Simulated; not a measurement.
# The hydrogen on a lattice site H_S in Al2ZnS4 (Fd-3m) at charge +1, part 2 of 2

One charge state (+1) of a hydrogen on a lattice site in Al2ZnS4 (Fd-3m), run in a cell of 56 host atoms with 1 S taken out and 1 H put in.

Plane-wave PAW DFT, PBEsol; relaxation and single points of a defect supercell at fixed charge in a uniform background.

So far: Starting point; Relaxation, PBEsol.

### 3. Single point on the relaxed structure

Level of this step: plane-wave PAW DFT, PBEsol; single point of a charged defect supercell on the structure relaxed with PBEsol; PAW set soft_1.

The relaxed structure is kept and the sampling changed to a 2×2×2 shifted mesh. This run also reports how far each state near the gap is spread.

The sampling is now a 2×2×2 shifted mesh.

File qp1.point/input.yaml:

```yaml
crystal:
  checkpoint: "../qp1.relax_smeared.run"
  host: checkpoint
total_charge: 1
basis:
  ecutwfc: 420
  xc_grid: 2
hamiltonian:
  xc: pbesol
  pseudopotentials: { kind: paw, paw: { folder: soft_1 }, xc_functional: pbe }
kpoints:
  mp_grid: { grid: [2, 2, 2], shift: [0.5, 0.5, 0.5] }
scf:
  occupations: { method: fermi_dirac, width: 0.01 }
  max_iter: 100
output:
  forces: true
  eigenvalues: true
  charged_corrections:
    epsilon: 6.54
    static_epsilon: 11.03
    defect_position: [0.384074, 0.615926, 0.615926]
  eigenstates: { localisation: true }
  populations: true
  band_densities: [{ bands: [v1, v1] }, { bands: [c1, c1] }]
  write_density: true
  write_potential: true
  volumetric_format: npy
  elf: true
checkpoint:
  read: "../qp1.relax_smeared.run"
  write: "../qp1.point.run"
  compress: false
  write_wavefunctions: false
  write_every: 100000
```

Command:

```console
$ dft run input.yaml --threads 4 --pin off --max-ram 7536MiB --backend cpu --events-out ev --progress --plain --runs-dir out
```

Numbers of over 12 decimals in the logs are rounded to 6 here.

The log of the run:

```text
[...]
crystal.checkpoint: the structure is that of <dir>, a `relax` run, at its step 11: its result, under pbesol at a charge of 1 e; 56 atoms read, 0 with a starting moment; crystal.structure_sha256 for this input is
[...]
Crystal: 56 atoms, lattice volume = 992.076 Å³
Basis set: ecut = 420 eV, 19381 PW (Γ), exchange–correlation on 144×144×144 points (8 copies of the dense FFT grid, shifted against one another)
Bands: 221, of which v1, the nominal top of the filled ones, is band 165 counted from 1 (164 counted from 0)
Symmetry: 1 space group operations
[...]
k-points: 4 of 8 (time reversal used)
[...]
SCF iter   8: F=-62152.002484 eV  HF=-62152.002484 eV  |F-HF|=1.22e-7  |Δ(HF+E_count)|=   1.95e-8  Δρ=3.87e-6  dr2=8.38e-8  ethr=3.03e-11  ⟨swp⟩=10.8  Hψ=7289  notcnv=0
SCF 1 converged in 8 iterations: F = -62152.002484 eV  dr2 = 8.38e-8
[...]
SCF converged after 8 iterations
Free energy (F): -62152.002484 eV
[...]
Internal energy: -62152.002484 eV  (E = F + TS)
E sigma→0 (E₀):  -62152.002484 eV
Fermi energy:    7.272123 eV
[...]
--- Forces (eV/Å), atoms counted from 1 ---
  atom   1  Al    -0.00044933    -0.03085902     0.00106582
  atom   2  Al    -0.00657716     0.00732407    -0.00265583
  [... 3 atoms left out ...]
  atom   6  Al    -0.00118457     0.00045544    -0.03356126
  [... 5 atoms left out ...]
  atom  12  Al     0.03086237     0.00099659     0.00085433
  [... 5 atoms left out ...]
  atom  18  Zn     0.02830040    -0.02668860    -0.02691614
  [... 7 atoms left out ...]
  atom  26  H     -0.04351814     0.04384269     0.04596198
  [... 2 atoms left out ...]
  atom  29  S      0.00413322     0.01663052     0.02348507
  [... 3 atoms left out ...]
  atom  33  S      0.03880439     0.00064782    -0.00071548
  [... 14 atoms left out ...]
  atom  48  S     -0.01464048    -0.00352854     0.02327495
  [... 2 atoms left out ...]
  atom  51  S      0.00088199    -0.00057699    -0.03900165
  [... 4 atoms left out ...]
  atom  56  S      0.00158071    -0.03985467    -0.00132252
  max |Σ_I F_I| component: 9.00e-6 eV/Å
--- Charged-cell corrections in eV (Makov–Payne, q = +1.000 e, ε = 6.540 of the electrons, 11.030 with the ions) ---
[...]
E_corr1          = +0.313185  (monopole, q²α_M/2εL)
  F Makov-Payne    = n/a  (the rows are of the electrons' constant alone; dft place-levels tells what screens the charge)
[...]
--- Band table (eV) ---
[...]
[... further k-points left out ...]
--- Löwdin populations: 56 sites ---
  site symbol       q [e]
     0     Al      2.5132
     1     Al      2.5447
  [... 3 atoms left out ...]
     5     Al      2.5136
  [... 5 atoms left out ...]
    11     Al      2.5132
  [... 5 atoms left out ...]
    17     Zn     10.7257
  [... 7 atoms left out ...]
    25      H      1.4024
  [... 2 atoms left out ...]
    28      S      6.4254
  [... 3 atoms left out ...]
    32      S      6.3877
  [... 14 atoms left out ...]
    47      S      6.4255
  [... 2 atoms left out ...]
    50      S      6.3878
  [... 4 atoms left out ...]
    55      S      6.3877
  spilling = 0.009884 (of n_electrons = 330.000000)
--- Band densities, each state counted as filled ---
  window                                       electrons  max residual (eV)  cut levels
  bands: [v1, v1]                               2.000000             2.8e-9           1
  bands: [c1, c1]                               2.000000             3.4e-4           0
```

It took 87 s on 4 threads of Arm Neoverse V1, shared host; peak memory 3.9 GiB; 5.7 min of CPU time.

Under PBEsol at a 2×2×2 shifted mesh the largest force component on this structure is 0.05 eV/Å.

From eigenstates.tsv, first k-point; energies on the run's zero. The participation number counts the atoms that a state is spread over, of 56; bands count from 0.

```csv
spin,band,energy (eV),occupation,participation,largest share on,share
both,159,5.484,2.00,27.0,S54,0.08
both,160,5.720,2.00,27.4,S39,0.09
both,161,5.724,2.00,27.5,S32,0.09
both,162,5.796,2.00,32.9,S54,0.06
both,163,5.843,2.00,36.9,S25,0.06
both,164,5.892,2.00,37.9,S34,0.05
both,165,8.772,0.00,41.1,Al12,0.05
both,166,8.935,0.00,39.6,S33,0.05
both,167,9.017,0.00,40.2,Al1,0.05
both,168,9.237,0.00,32.1,H26,0.08
both,169,9.444,0.00,18.6,Al12,0.18
```

Under PBEsol at the first k-point of a 2×2×2 shifted mesh, the highest filled state is spread over 38 of 56 atoms, and the lowest empty one, 2.88 eV above it, is spread over 41 of 56 atoms.

Valence electrons by atom (Löwdin), nearest atoms first, with the excess over far atoms of the same element, which can also hold differences between inequivalent host sites (the log counts sites from 0):

```csv
atom,distance from the centre (Å),electrons,excess
H26,0.37,1.402,-
Zn18,2.03,10.726,0.032
Al1,2.60,2.513,-0.034
Al12,2.60,2.513,-0.034
Al6,2.60,2.514,-0.033
S51,3.17,6.388,-0.040
S33,3.17,6.388,-0.040
S56,3.18,6.388,-0.040
```

Smooth density of the highest filled band in the ac plane at fractional y = 0.616, through the centre, with atoms of Al and H and S within 0.45 Å of it.

Values in units of 1e-2 Å⁻³, 13 rows by 16 columns, each cell a mean:
```
0.2 0.6 1.7 0.7 0.1 0.0 0.0 0.0 0.1 0.5 0.5 0.2 0.1 0.1 0.2 0.1
1.0 1.3 0.8 0.7 0.1 0.0 0.0 0.0 0.3 1.0 0.6 0.5 0.2 0.0 0.0 0.3
0.5 1.1 0.5 0.2 0.1 0.0 0.0 0.0 0.2 0.6 0.4 0.2 0.1 0.2 0.2 0.1
0.0 0.1 0.1 0.0 0.0 0.0 0.0 0.0 0.1 0.2 0.2 0.1 0.2 0.6 0.9 0.3
0.1 0.0 0.0 0.0 0.0 0.0 0.0 0.0 0.0 0.0 0.0 0.2 0.8 1.2 0.7 0.6
0.0 0.0 0.0 0.0 0.0 0.0 0.0 0.0 0.0 0.1 0.1 0.1 0.5 0.9 0.3 0.1
0.1 0.2 0.2 0.1 0.0 0.0 0.0 0.0 0.0 0.3 0.6 0.2 0.0 0.1 0.0 0.0
0.2 0.8 0.8 0.5 0.2 0.0 0.0 0.1 0.4 0.4 0.8 0.3 0.0 0.0 0.0 0.0
0.2 0.7 0.4 0.3 0.1 0.0 0.0 0.1 0.6 0.8 0.2 0.1 0.0 0.0 0.0 0.0
0.0 0.2 0.3 0.1 0.1 0.3 0.5 0.1 0.1 0.1 0.1 0.0 0.0 0.0 0.1 0.1
0.2 0.1 0.1 0.1 0.4 0.9 1.4 0.5 0.0 0.0 0.0 0.0 0.1 0.3 0.7 0.6
0.3 0.1 0.0 0.2 0.8 1.1 0.3 0.2 0.0 0.0 0.0 0.0 0.2 0.8 0.5 0.8
0.1 0.3 0.4 0.1 0.2 0.5 0.2 0.0 0.0 0.0 0.0 0.0 0.1 0.7 0.7 0.2
```
Columns run along a (10.0 Å), rows up along c (10.0 Å). Atoms in or near the plane, at fractional coordinates: Al at (0.37, 0.36), Al at (0.88, 0.88), Al at (0.12, 0.12), Al at (0.64, 0.63), H at (0.36, 0.64), S at (0.88, 0.12), S at (0.37, 0.12), S at (0.88, 0.63), S at (0.14, 0.37), S at (0.63, 0.86), S at (0.12, 0.88), S at (0.61, 0.39).

Smooth density of the lowest empty band in the ac plane at fractional y = 0.616, through the centre, with atoms of Al and H and S within 0.45 Å of it.

Ten steps, logarithmic in the rise over the least value, from '_' (0.04 × 1e-2 Å⁻³) to '@' (1.49 × 1e-2 Å⁻³), each cell a mean:
```
**++++::::====--====++++************##**++====++**####**
++++++==**##**======++++****++++==**%%##====++****######
==--====####**======++++++++++++++++##**--==**++++++****
::==######**====++++++======++**####**++--==****++++++++
::++####**--==++**++==--::::--++****++--::==**##****++==
--==++++====********==::__..--======--------++++**++==--
--======++++**##****==::..==**######****++--::::--======
========++++********++====**%%@@@@%%******==::::==****++
++++++++++++++====++******##@@@@@@##******++--==++++****
++++++++====::..::==****####@@@@@@%%****++====****++++++
******++==--____--++**######%%%%@@%%**++++--==****++++++
******++==--..--++##%%%%%%##********==------==++++++****
****++++**==--++##@@@@@@@@##++==++++==========++++******
**++==++##**==**%%@@@@@@@@##++**##**####**++++++++******
******++##**--++##%%##%%%%##==****++####****************
**####****++--++**********++--**##########**************
++****++====::==********++==--++############******++++++
======----------++**++++==----==******######****++++++==
====++++****++--::--======--====++**********++++****++==
==********##**==..::==****++==++++********++++++**##**==
++****++++****++--==++**##**++++++******++++****++++++--
**####++++****====****++++++**********++++++**##++======
**####**++++==--++****++==++**********++++++++++====++++
******++==------==++++++++************++====----==++****
```
Columns run along a (10.0 Å), rows up along c (10.0 Å). Atoms in or near the plane, at fractional coordinates: Al at (0.37, 0.36), Al at (0.88, 0.88), Al at (0.12, 0.12), Al at (0.64, 0.63), H at (0.36, 0.64), S at (0.88, 0.12), S at (0.37, 0.12), S at (0.88, 0.63), S at (0.14, 0.37), S at (0.63, 0.86), S at (0.12, 0.88), S at (0.61, 0.39).

Electrostatic potential energy in the ac plane at fractional y = 0.616, through the centre, with atoms of Al and H and S within 0.45 Å of it. With pseudopotentials it is smooth inside the atoms' cores, unlike the true potential.

Ten even steps from '0' (-35 eV) to '9' (11 eV), each cell a mean:
```
9876789999999999888999876678
8610058999999998632688756657
8302028999999997100168669966
8510048999999997100168668757
9864589999999998522588865568
9999999999999999877899987889
9999999999999999876789876689
9999999998789997566568720048
9999999996379987589757501017
9999999998789997578668610038
9999999999999998755678875578
9999999999999999877899999999
9988889998788997546899999999
9862258875556883000699999999
9720016866875772010489999999
9720016757985784101699999999
9863258875666898667899999999
9988789987678999999999999999
9877789987678999999999988889
8756668862126999999999852258
8679857840103899999999600016
8668857850004899999999710016
8765568985357899999999852258
9887889999889999999999987789
```
Columns run along a (10.0 Å; values clipped at the 3rd and 97th percentile), rows up along c (10.0 Å). Atoms in or near the plane, at fractional coordinates: Al at (0.37, 0.36), Al at (0.88, 0.88), Al at (0.12, 0.12), Al at (0.64, 0.63), H at (0.36, 0.64), S at (0.88, 0.12), S at (0.37, 0.12), S at (0.88, 0.63), S at (0.14, 0.37), S at (0.63, 0.86), S at (0.12, 0.88), S at (0.61, 0.39).

### 4. A variation

The first relaxation is repeated from another random start, with a change in its input.

File qp1.try0/input.yaml:

```yaml
crystal:
  lattice:
    - [9.97351626, 0.0, 0.0]
    - [0.0, 9.97351626, 0.0]
    - [0.0, 0.0, 9.97351626]
  atoms:
    - { symbol: Al, position: [0.375, 0.375, 0.625] }
    - { symbol: Al, position: [0.375, 0.875, 0.125] }
[... 3 atom lines left out ...]
    - { symbol: Al, position: [0.375, 0.625, 0.375] }
[... 5 atom lines left out ...]
    - { symbol: Al, position: [0.625, 0.625, 0.625] }
[... 5 atom lines left out ...]
    - { symbol: Zn, position: [0.25, 0.75, 0.75] }
[... 7 atom lines left out ...]
    - { symbol: S, position: [0.38407402, 0.61592598, 0.61592598] }
[... 6 atom lines left out ...]
    - { symbol: S, position: [0.38407402, 0.38407402, 0.38407402] }
[... 7 atom lines left out ...]
    - { symbol: S, position: [0.13407402, 0.36592598, 0.63407402] }
[... 2 atom lines left out ...]
    - { symbol: S, position: [0.63407402, 0.86592598, 0.63407402] }
[... 1 atom line left out ...]
    - { symbol: S, position: [0.13407402, 0.63407402, 0.36592598] }
[... 1 atom line left out ...]
    - { symbol: S, position: [0.63407402, 0.63407402, 0.86592598] }
[... 2 atom lines left out ...]
    - { symbol: S, position: [0.61592598, 0.38407402, 0.61592598] }
[... 4 atom lines left out ...]
    - { symbol: S, position: [0.61592598, 0.61592598, 0.38407402] }
  supercell: [1, 1, 1]
  defects: [{ substitution: { at: 25, symbol: H } }]
total_charge: 1
basis:
  ecutwfc: 420
  xc_grid: 2
hamiltonian:
  xc: pbesol
  pseudopotentials: { kind: paw, paw: { folder: soft_1 }, xc_functional: pbe }
kpoints:
  mp_grid: { grid: [1, 1, 1] }
scf:
  occupations: { method: cold, width: 0.1 }
  max_iter: 100
output:
  forces: true
  charged_corrections:
    epsilon: 6.54
    static_epsilon: 11.03
    defect_position: [0.384074, 0.615926, 0.615926]
relax:
  f_tol: 0.01
  max_steps: 40
  random_displacement: { amplitude: 0.05, seed: 3556 }
```

The log of the run:

```text
[...]
Crystal: 56 atoms, lattice volume = 992.076 Å³
Basis set: ecut = 420 eV, 19381 PW (Γ), exchange–correlation on 144×144×144 points (8 copies of the dense FFT grid, shifted against one another)
Bands: 221, of which v1, the nominal top of the filled ones, is band 165 counted from 1 (164 counted from 0)
Symmetry: 1 space group operations
k-points: 1
[...]
SCF iter   1: F=—  HF=-62156.438252 eV  |F-HF|=—  |Δ(HF+E_count)|=         —  Δρ=5.59e-2  dr2=2.23e1  ethr=3.10e-3  ⟨swp⟩=12.0  Hψ=1442  notcnv=0  defer=7
[...]
SCF iter  11: F=-62149.258641 eV  HF=-62149.258641 eV  |F-HF|=6.51e-8  |Δ(HF+E_count)|=   2.22e-6  S|Δr|=    0.00e0  Δρ=3.19e-6  dr2=8.96e-8  ethr=7.58e-10  ⟨swp⟩=5.0  Hψ=750  notcnv=0
SCF 1 converged in 11 iterations: F = -62149.258641 eV  dr2 = 8.96e-8
[...]
relax step   1: F+E_penalty+E_count = -62149.25864107 eV  Δ(F+E_penalty+E_count) = +0.000e0 eV  max|allowed force component| = 1.007e0 eV/Å  Δτ_max = 0.0000 Å  (11 SCF iters, dr2 threshold 2.50e-6 eV, accepted)
[...]
relax step   2: F+E_penalty+E_count = -62149.85698696 eV  Δ(F+E_penalty+E_count) = -5.983e-1 eV  max|allowed force component| = 3.531e-1 eV/Å  Δτ_max = 0.1950 Å  (7 SCF iters, dr2 threshold 6.34e-5 eV, accepted)
[...]
relax step   5: F+E_penalty+E_count = -62150.07982082 eV  Δ(F+E_penalty+E_count) = -1.184e-2 eV  max|allowed force component| = 1.797e-1 eV/Å  Δτ_max = 0.0891 Å  (6 SCF iters, dr2 threshold 1.45e-6 eV, accepted)
[...]
[... 5 atoms left out ...]
  atom  18  Zn     0.00096798    -0.00087358    -0.00190760
  [... 7 atoms left out ...]
  atom  26  H      0.00064801    -0.00069343    -0.00129511
  [... 6 atoms left out ...]
  atom  33  S      0.00081454     0.00085084     0.00055865
  [... 10 atoms left out ...]
  atom  44  S     -0.00016347     0.00007576     0.00036229
  [... 3 atoms left out ...]
  atom  48  S     -0.00062621    -0.00152897    -0.00087455
  [... 2 atoms left out ...]
  atom  51  S     -0.00198233     0.00217298     0.00034872
[...]
atom  56  S     -0.00061548    -0.00072590     0.00053753
  max |Σ_I F_I| component: 1.55e-5 eV/Å
--- Charged-cell corrections in eV (Makov–Payne, q = +1.000 e, ε = 11.030) ---
[...]
E_corr1          = +0.185696  (monopole, q²α_M/2εL)
[...]
--- Band table (eV) ---
[...]
--- Relaxed structure (15 steps of the walk, 14 accepted, 0 SCFs on fresh bases) ---
  F+E_penalty+E_count = -62150.35218375 eV   max|allowed force component| = 3.027e-3 eV/Å
  atoms:
    - { symbol: Al, position: [0.373803, 0.356519, 0.626230] }
    - { symbol: Al, position: [0.373725, 0.876470, 0.121986] }
[...]
- { symbol: Al, position: [0.373831, 0.626890, 0.355748] }
[...]
- { symbol: Al, position: [0.644200, 0.626919, 0.626234] }
[...]
- { symbol: Zn, position: [0.266268, 0.734455, 0.733839] }
[...]
- { symbol: H, position: [0.362845, 0.637881, 0.637391] }
[...]
- { symbol: S, position: [0.380692, 0.391645, 0.390967] }
    [... 10 atoms left out ...]
    - { symbol: S, position: [0.633983, 0.863628, 0.634790] }
    [... 3 atoms left out ...]
    - { symbol: S, position: [0.633995, 0.635476, 0.862963] }
    [... 2 atoms left out ...]
    - { symbol: S, position: [0.609085, 0.391637, 0.619353] }
    [... 4 atoms left out ...]
    - { symbol: S, position: [0.609076, 0.620034, 0.390969] }
[key lines of the parts left out:]
SCF converged after 5 iterations
Free energy (F): -62150.352184 eV
Fermi energy:    7.290480 eV
```

Run time: 67 s. Hardware: 4 threads; peak memory 1 GiB.

What was changed: wide smearing. The energy stays within 0.1 meV, so this change doesn't matter here.

From the caveats of place-levels on the PBEsol run of this state at a 2×2×2 shifted mesh, each cut to its opening words:

- charge +1: it parts from the run at its places by a charge that spreads by about 3.7 Å along one vector (1.7 Å or more is wide), by its potential at epsilon 6.54, taken [...]

### 5. Results

```
charge                                                                 : +1
total moment                                                           : none, the run has no spin polarisation
energy gained in the first finished relaxation of this state as set up : 1.11 eV, from the randomly displaced start
largest displacement from the ideal sites                              : 0.37 Å
neighbours of H26                                                      : Zn 1.67, Al 2.80, Al 2.81, Al 2.81, S 3.45, S 3.45, S 3.45, S 3.48, S 3.48, S 3.48 Å
move of H26 off its site                                               : 0.37 Å
highest filled state at the first k-point                              : spread over 38 of 56 atoms
lowest empty state at the first k-point                                : 2.88 eV above it, spread over 41 of 56 atoms
```

In words: At charge +1 the cell relaxes by 1.11 eV from its start (a figure that depends in part on that start) in its first finished relaxation; after the last one (PBEsol) atoms stand up to 0.37 Å from the ideal sites; at the first k-point the highest filled state is spread over 38 of 56 atoms and the lowest empty one lies 2.88 eV above it. place-levels (PBEsol) holds charge +1 at 0 μB. The energy fell by 1.113 eV from the randomly displaced start; against the sites as typed, H26 ends farthest off, by 0.37 Å, once the mean shift is taken out. Against a neutral run at the same places, place-levels reads the difference in charge as wide (3.67 Å where it is widest against the cell, wide from 1.73 Å); the carrier so read can be that of either run. What this leaves open: PBEsol makes the gap too small and tends to spread out bound carriers.

[Logs are printed without paths, hosts, clocks, repeated set-up lines and the standing remarks that a program may print on its own settings, such as how far it seeks lower states.]

[Hosts, paths, dates, database ids (printed as entryN), source tags and the programs' standing remarks are cut or masked in the printed files.]

[A defect's name tells the site on which it was built; relaxed atoms can leave that site.]

[For some hosts the program warned that the k-mesh of the response run may be too coarse for force constants and the static dielectric constant; such warnings are not shown here.]
